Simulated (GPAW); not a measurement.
# N K edges of Ca2NF, ZrBrN and HfBrN

What does the N K edge say about the empty states of the neighbours?

Each spectrum comes from a core-hole supercell calculation (GPAW, LDA, full core hole (charged cell), supercells with 7.1 to 8.2 Å between holes, Gaussian full width 0.9 eV up to 4 eV, rising linearly to 3.5 eV at 25 eV, without spin-orbit coupling). Logs are left out.

### Step 1. The absorbers

| crystal | absorber's surroundings | own zero (eV) | rising edge (eV) | first and strongest maxima up to 24 eV above its own zero, eV (height) |
| --- | --- | --- | --- | --- |
| Ca2NF (R-3m) | 6 Ca at 2.40 Å (octahedral, site symmetry -3m) | 392.1 | 393.7 | 3.8 eV (2.40), 5.6 eV (2.49), 9.7 eV (1.18) and 22.3 eV (1.36) |
| ZrBrN (Pmmn) | 4 Zr at 2.12 Å (4-fold, site symmetry mm2) | 393.0 | 393.7 | 1.5 eV (2.38), 3.3 eV (1.15), 5.6 eV (1.60) and 13.5 eV (0.92) |
| HfBrN (R-3m) | 3 Hf at 2.12 Å and 1 Hf at 2.14 Å (distorted tetrahedral, site symmetry 3m) | 393.2 | 394.0 | 1.8 eV (1.34), 4.4 eV (3.01), 13.2 eV (1.20) and 21.6 eV (0.71) |

The rising edge is the photon energy at which the scaled intensity first reaches 0.6 (total-energy differences plus the lowest empty eigenvalue of the charged cell, less 7.8 eV, the free-atom term for the hole's spin); it carries a common error. In the free atom LDA prices this hole about 4 eV below PBE, which is itself good to a few eV.

### Step 2. The spectra

Energy from 392.1 eV, the lowest zero; each curve has a mean of 1 over its first 20 eV:

| E (eV) | Ca2NF | ZrBrN | HfBrN |
| --- | --- | --- | --- |
| -2.00 | 0.00 | 0.00 | 0.00 |
| -1.25 | 0.00 | 0.00 | 0.00 |
| -0.50 | 0.00 | 0.00 | 0.00 |
| 0.25 | 0.04 | 0.00 | 0.01 |
| 1.00 | 0.28 | 0.13 | 0.15 |
| 1.75 | 0.80 | 1.20 | 0.58 |
| 2.50 | 1.63 | 2.30 | 1.12 |
| 3.25 | 2.18 | 1.15 | 1.23 |
| 4.00 | 2.32 | 1.13 | 0.88 |
| 4.75 | 1.91 | 1.11 | 1.51 |
| 5.50 | 2.48 | 1.40 | 3.00 |
| 6.25 | 1.71 | 1.58 | 1.64 |
| 7.00 | 0.82 | 1.50 | 1.37 |
| 7.75 | 0.69 | 1.16 | 0.95 |
| 8.50 | 0.82 | 1.11 | 0.92 |
| 9.25 | 1.10 | 1.03 | 0.79 |
| 10.00 | 1.14 | 0.81 | 0.78 |
| 10.75 | 0.90 | 0.76 | 0.89 |
| 11.50 | 0.79 | 0.73 | 0.89 |
| 12.25 | 0.86 | 0.72 | 0.92 |
| 13.00 | 0.90 | 0.80 | 1.02 |
| 13.75 | 0.78 | 0.90 | 1.15 |
| 14.50 | 0.61 | 0.92 | 1.19 |
| 15.25 | 0.53 | 0.90 | 1.05 |
| 16.00 | 0.49 | 0.84 | 0.88 |
| 16.75 | 0.45 | 0.76 | 0.74 |
| 17.50 | 0.46 | 0.72 | 0.63 |
| 18.25 | 0.53 | 0.75 | 0.55 |
| 19.00 | 0.67 | 0.76 | 0.53 |
| 19.75 | 0.86 | 0.74 | 0.54 |
| 20.50 | 1.07 | 0.70 | 0.58 |
| 21.25 | 1.25 | 0.65 | 0.64 |
| 22.00 | 1.35 | 0.60 | 0.69 |
| 22.75 | 1.34 | 0.57 | 0.71 |
| 23.50 | 1.22 | 0.56 | 0.68 |
| 24.25 | 1.02 | 0.55 | 0.63 |
| 25.00 | 0.80 | 0.55 | 0.58 |
| 25.75 | 0.63 | 0.57 | 0.55 |
| 26.50 | 0.54 | 0.61 | 0.54 |
| 27.25 | 0.56 | 0.66 | 0.54 |
| 28.00 | 0.63 | 0.69 | 0.53 |

### Step 3. Reading

After the best relative shift (up to 4 eV allowed) the most alike pair, HfBrN (R-3m) and ZrBrN (Pmmn), differs by 38 % r.m.s., the least alike, ZrBrN (Pmmn) and Ca2NF (R-3m), by 51 %. Between 0 and 20 eV on the axis shown, these two part most near 3.6 eV, where Ca2NF (R-3m) is higher by 1.3. The rising edges span 0.3 eV, lowest for ZrBrN (Pmmn). For Ca2NF (R-3m): a K edge sees empty p states on the absorber. For ZrBrN (Pmmn): a K edge sees empty p states; the first features are N p mixed into the empty d states of the Zr neighbours, and the broad ones above probably into the cations' higher empty bands. For HfBrN (R-3m): a K edge sees empty p states; the first features are N p mixed into the empty d states of the Hf neighbours, and the broad ones above probably into the cations' higher empty bands.

 Lifetime broadening is put in by hand, and intensities beyond about 20 eV depend on it. Meshes are coarse enough for small ripples in Ca2NF (R-3m), ZrBrN (Pmmn) and HfBrN (R-3m). The structures are entries of the Crystallography Open Database and the Materials Project (computed), used as given.

Measured cost of this study's runs, whether or not they are used above (GPAW, LDA), on shared hosts:

| run | formula | atoms | k-mesh | cutoff | spectrum's k-mesh | empty bands | core hole | hardware | wall time |
| --- | --- | --- | --- | --- | --- | --- | --- | --- | --- |
| SCF | HfBrN | 6 | 8×8×8 | 500 eV | – | – | – | 4 MPI ranks of Arm Neoverse V1 | 10 min |
| SCF | HfBrN | 24 | 2×2×2 | 500 eV | – | – | – | 4 MPI ranks of Arm Neoverse V1 | 2.5 min |
| core-level spectrum | HfBrN | 24 | 2×2×2 | 500 eV | 3×3×3 | 311 | FCH | 4 MPI ranks of Arm Neoverse V1 | 15 min |
| SCF | ZrBrN | 6 | 7×6×3 | 500 eV | – | – | – | 4 MPI ranks of Arm Neoverse N1 | 41 s |
| SCF | ZrBrN | 24 | 2×2×2 | 500 eV | – | – | – | 4 MPI ranks of Arm Neoverse N1 | 4.1 min |
| core-level spectrum | ZrBrN | 24 | 2×2×2 | 500 eV | 3×3×3 | 347 | FCH | 4 MPI ranks of Arm Neoverse N1 | 27 min |
| SCF | ZrBrN | 24 | 2×2×2 | 300 eV | – | – | – | 4 MPI ranks of Arm Neoverse N1 | 2 min |
| SCF | Ca2NF | 4 | 8×8×8 | 500 eV | – | – | – | 4 MPI ranks of Arm Neoverse V2 | 35 s |
| SCF | Ca2NF | 16 | 3×3×3 | 500 eV | – | – | – | 4 MPI ranks of Arm Neoverse V2 | 45 s |
| core-level spectrum | Ca2NF | 16 | 3×3×3 | 500 eV | 4×4×4 | 153 | FCH | 4 MPI ranks of Arm Neoverse V2 | 4.8 min |

[Hosts, paths, dates, database ids (printed as entryN), source tags and the programs' standing remarks are cut or masked in the printed files.]
